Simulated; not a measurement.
## Magnetocrystalline anisotropy of BaMn2Bi2

Aim: the direction that the moments of BaMn2Bi2 prefer, and how far the answer is converged.

Main program and level: unnamed code; PBEsol; plane-wave spin-polarised DFT, collinear, default PAW files, self-consistent single point.

This is a report of a sequence of runs, with most program output left out.

## Step 1: The structure

The structure is tetragonal, space group I4/mmm (No. 139). Conventional cell: a = 4.493 Å, b = 4.493 Å, c = 14.556 Å, α = 90.00°, β = 90.00°, γ = 90.00°. Ba has 8 Bi at 3.72 Å nearest. Nearest to Mn lie 4 Bi at 2.82 Å. Nearest to Bi lie 4 Mn at 2.82 Å and 4 Ba at 3.72 Å. Farther neighbours are not listed.

As a file:

```cif
data_structure
_symmetry_space_group_name_H-M 'P 1'
_symmetry_Int_Tables_number 1
_cell_length_a 7.9413
_cell_length_b 7.9413
_cell_length_c 7.9413
_cell_angle_alpha 147.138
_cell_angle_beta 147.138
_cell_angle_gamma 47.160
_cell_volume 146.90
loop_
_atom_site_label
_atom_site_type_symbol
_atom_site_fract_x
_atom_site_fract_y
_atom_site_fract_z
_atom_site_occupancy
Ba1 Ba 0.00000 0.00000 0.00000 1
Mn2 Mn 0.25000 0.75000 0.50000 1
Mn3 Mn 0.75000 0.25000 0.50000 1
Bi4 Bi 0.36679 0.36679 0.00000 1
Bi5 Bi 0.63321 0.63321 0.00000 1
```

## Step 2: Self-consistent state

The anisotropy is taken about the antiferromagnetic state from the start «antiferro +−», the lowest with moments of 4 typed orders that finished; other orders were not tried. Wavevectors q are in fractions of the reciprocal vectors of the smallest cell of the crystal, not of the conventional one.

input.yaml

```yaml
crystal:
  lattice:
    - [-2.2462852742, 2.2462852742, 7.2781801451]
    - [2.2462852742, -2.2462852742, 7.2781801451]
    - [2.2462852742, 2.2462852742, -7.2781801451]
  atoms:
    - { symbol: Ba, position: [0.0, 0.0, 0.0] }
    - { symbol: Mn, position: [0.25, 0.75, 0.5], spin: 3.5 }
    - { symbol: Mn, position: [0.75, 0.25, 0.5], spin: -3.5 }
    - { symbol: Bi, position: [0.366788, 0.366788, 0.0] }
    - { symbol: Bi, position: [0.633212, 0.633212, 0.0] }
magnetization:
  spin_polarized: true
kpoints:
  mp_grid: { grid: [12, 12, 12] }
hamiltonian:
  xc: pbesol
scf:
  occupations: { method: fermi_dirac, width: 0.1 }
  lower_state_search: "off"
checkpoint:
  write: ground.run
  compress: false
  write_wavefunctions: false
  write_every: 100000
```

On the command line:

```sh
$ dft run input.yaml --threads 4 --pin off --max-ram 8192MiB --backend cpu --events-out ev --progress --plain --runs-dir out
```

Wall time 2 min (4 threads of Arm Neoverse V1, shared host); peak memory 1.6 GiB.

Site moment by atom:

| atom | site moment (μB) |
| --- | --- |
| Ba1 | 0.00 |
| Mn2 | 3.89 |
| Mn3 | -3.89 |
| Bi4 | 0.00 |
| Bi5 | 0.00 |

## Step 3: Anisotropy on a 8×8×8 mesh

Without spin–orbit coupling the computed energy does not depend on the moments' direction. This run adds it in second variation and turns the moments along several directions.

input.yaml, the sections that differ from step 2:

```yaml
crystal:
  lattice:
    - [-2.2462852742, 2.2462852742, 7.2781801451]
    - [2.2462852742, -2.2462852742, 7.2781801451]
    - [2.2462852742, 2.2462852742, -7.2781801451]
  atoms:
    - { symbol: Ba, position: [0.0, 0.0, 0.0] }
    - { symbol: Mn, position: [0.25, 0.75, 0.5], spin: 3.9 }
    - { symbol: Mn, position: [0.75, 0.25, 0.5], spin: -3.9 }
    - { symbol: Bi, position: [0.366788, 0.366788, 0.0] }
    - { symbol: Bi, position: [0.633212, 0.633212, 0.0] }
output:
  eigenstates:
    nscf_kmesh: { grid: [8, 8, 8] }
    top_band: c70
    magnetocrystalline_anisotropy: {}
checkpoint:
  read: ground.run
# magnetization, kpoints, hamiltonian, scf: as in step 2
```

Run time: 3.2 min. Hardware: 4 threads; peak memory 1.6 GiB; 13 min of CPU time.

Numbers from this step:

```
free energy               : -38084.7619 eV
gap by band count         : 0.1554 eV
symmetry operations       : 8
final state               : antiferromagnetic
kernel scale              : 1.022
Goldstone residual        : 0.009886
uniaxial constants K1, K2 : 1.063, -0.01102 meV
K1, K2 by tetrahedra      : 1.367, 0.02405 meV
```

Force theorem, second variation; meV a cell from the first direction. Anisotropy, by row:

| x | y | z | energy (meV) | energy tetrahedra (meV) | beyond first order (meV) | spread (meV) | spread tetrahedra (meV) | on atom Ba1 (meV) | on atom Mn2 (meV) | on atom Mn3 (meV) | on atom Bi4 (meV) | on atom Bi5 (meV) |
| --- | --- | --- | --- | --- | --- | --- | --- | --- | --- | --- | --- | --- |
| 0 | 0 | 1 | 0 | 0 | 0.002746 | 0 | 0 | 0 | 0 | 0 | 0 | 0 |
| -0.7071 | 0.7071 | 0 | 1.037 | 1.372 | 0.007864 | 1.708 | 1.609 | -0.1662 | 0.1814 | 0.1814 | 0.1185 | 0.1185 |
| -1 | 0 | 0 | 1.066 | 1.409 | 0.004986 | 1.553 | 1.498 | -0.1664 | 0.1837 | 0.1837 | 0.1444 | 0.1444 |
| -0.5 | 0.5 | 0.7071 | 0.5249 | 0.6847 | 0.004423 | 1.063 | 1.01 | -0.08307 | 0.09073 | 0.09073 | 0.06422 | 0.06422 |

Energies count from the first direction. The columns «spread» are the scatter between sub-meshes. A cell here is the cell of the run, with 5 atoms. «Beyond first order» is the run's estimate of what its approximation leaves out. The last columns give the parts found on single atoms, which need not add up to the whole.

The directions spread over 1.07 meV a cell, the easiest of those tried, (0.00, 0.00, 1.00), lying 0° from the conventional c axis. The largest of the run's measures of uncertainty (scatter between sub-meshes where computed, gap between the sums, terms beyond first order) is 1.71 meV.

## Step 4: Anisotropy on a 14×14×14 mesh

Differences of this size are sensitive to the sampling, so the pass is repeated on another mesh.

input.yaml, as its differences from that of step 3:

```diff
@@ -22,3 +22,3 @@
   eigenstates:
-    nscf_kmesh: { grid: [8, 8, 8] }
+    nscf_kmesh: { grid: [14, 14, 14] }
     top_band: c70
```

Elapsed: 7.3 min, on 4 threads; peak memory 3.1 GiB; 29 min of CPU time.

Numbers from this step:

| Quantity | Value |
| --- | --- |
| free energy | -38084.7619 eV |
| gap by band count | 0.1554 eV |
| symmetry operations | 8 |
| final state | antiferromagnetic |
| kernel scale | 1.022 |
| Goldstone residual | 0.009885 |
| uniaxial constants K1, K2 | 1.056, 0.004540 meV |
| K1, K2 by tetrahedra | 1.186, 0.01912 meV |

Force theorem, second variation; meV a cell from the first direction. Anisotropy, by row:

| x | y | z | energy (meV) | energy tetrahedra (meV) | beyond first order (meV) | spread (meV) | spread tetrahedra (meV) | on atom Ba1 (meV) | on atom Mn2 (meV) | on atom Mn3 (meV) | on atom Bi4 (meV) | on atom Bi5 (meV) |
| --- | --- | --- | --- | --- | --- | --- | --- | --- | --- | --- | --- | --- |
| 0 | 0 | 1 | 0 | 0 | 0.002736 | 0 | 0 | 0 | 0 | 0 | 0 | 0 |
| -0.7071 | 0.7071 | 0 | 1.046 | 1.187 | 0.007756 | 0.2951 | 0.3423 | -0.1646 | 0.181 | 0.181 | 0.1288 | 0.1288 |
| -1 | 0 | 0 | 1.076 | 1.224 | 0.004879 | 0.2864 | 0.3483 | -0.1648 | 0.1836 | 0.1836 | 0.1549 | 0.1549 |
| -0.5 | 0.5 | 0.7071 | 0.5256 | 0.5932 | 0.004358 | 0.2036 | 0.2226 | -0.0825 | 0.09003 | 0.09003 | 0.06703 | 0.06703 |

The directions spread over 1.08 meV a cell, the easiest of those tried, (0.00, 0.00, 1.00), lying 0° from the conventional c axis. The largest of the run's measures of uncertainty (scatter between sub-meshes where computed, gap between the sums, terms beyond first order) is 0.348 meV.

## Step 5: Anisotropy on a 18×18×18 mesh

input.yaml, as its differences from that of step 4:

```diff
@@ -22,3 +22,3 @@
   eigenstates:
-    nscf_kmesh: { grid: [14, 14, 14] }
+    nscf_kmesh: { grid: [18, 18, 18] }
     top_band: c70
```

It took 12 min on 4 threads; peak memory 3.3 GiB.

Numbers from this step:

```
free energy               : -38084.7619 eV
gap by band count         : 0.1554 eV
symmetry operations       : 8
final state               : antiferromagnetic
kernel scale              : 1.022
Goldstone residual        : 0.009888
uniaxial constants K1, K2 : 1.054, 0.005591 meV
K1, K2 by tetrahedra      : 1.164, 0.01652 meV
```

Force theorem, second variation; meV a cell from the first direction. Anisotropy, by row:

| x | y | z | energy (meV) | energy tetrahedra (meV) | beyond first order (meV) | spread (meV) | spread tetrahedra (meV) | on atom Ba1 (meV) | on atom Mn2 (meV) | on atom Mn3 (meV) | on atom Bi4 (meV) | on atom Bi5 (meV) |
| --- | --- | --- | --- | --- | --- | --- | --- | --- | --- | --- | --- | --- |
| 0 | 0 | 1 | 0 | 0 | 0.002735 | 0 | 0 | 0 | 0 | 0 | 0 | 0 |
| -0.7071 | 0.7071 | 0 | 1.045 | 1.162 | 0.007752 | 0.1382 | 0.2025 | -0.1643 | 0.1811 | 0.1811 | 0.1287 | 0.1287 |
| -1 | 0 | 0 | 1.075 | 1.198 | 0.004874 | 0.1378 | 0.2119 | -0.1645 | 0.1837 | 0.1837 | 0.1548 | 0.1548 |
| -0.5 | 0.5 | 0.7071 | 0.5249 | 0.5813 | 0.004354 | 0.09834 | 0.1274 | -0.08238 | 0.09004 | 0.09004 | 0.06683 | 0.06683 |

The directions spread over 1.07 meV a cell, the easiest of those tried, (0.00, 0.00, 1.00), lying 0° from the conventional c axis. The largest of the run's measures of uncertainty (scatter between sub-meshes where computed, gap between the sums, terms beyond first order) is 0.212 meV.

## Step 6: Convergence

| mesh | range of energies (meV a cell) | easiest, from c (°) | time |
| --- | --- | --- | --- |
| 8×8×8 | 1.07 | 0 | 3.2 min |
| 14×14×14 | 1.08 | 0 | 7.3 min |
| 18×18×18 | 1.07 | 0 | 12 min |

## Step 7: Summary of results

| Item | Value |
| --- | --- |
| easiest direction tried | (0.00, 0.00, 1.00) |
| angle of the lowest from c | 0° |
| spread of the directions' energies | 1.07 meV a cell |

On the finest mesh the easiest of the directions tried lies 0° from the c axis, and turning to the hardest one tried costs 1.07 meV a cell of 5 atoms; the run's largest measure of uncertainty is 0.212 meV. Between the last two meshes the direction of the smeared sum stays and the size goes from 1.08 to 1.07 meV.

To bear in mind: The anisotropy comes from the force theorem. The anisotropy from dipole–dipole forces, which matters for large moments, is not included. The cell is a computed entry of a database, at its computed volume; whether it is the phase that this substance takes at low temperature was not checked, so the results belong to this structure alone. The program's own search for lower states was off in the run that this rests on.

[Logs and program files are shortened in this print: banners, set-up blocks, solver, clock and traceback lines can be left out without a mark of their own.]

[Logs are printed without paths, hosts, clocks, repeated set-up lines and the standing remarks that a program may print on its own settings, such as how far it seeks lower states.]

[Hosts, paths, dates, database ids (printed as entryN), source tags and the programs' standing remarks are cut or masked in the printed files.]

[Where a cell is said to come from a database of computed structures, the database is the Materials Project.]
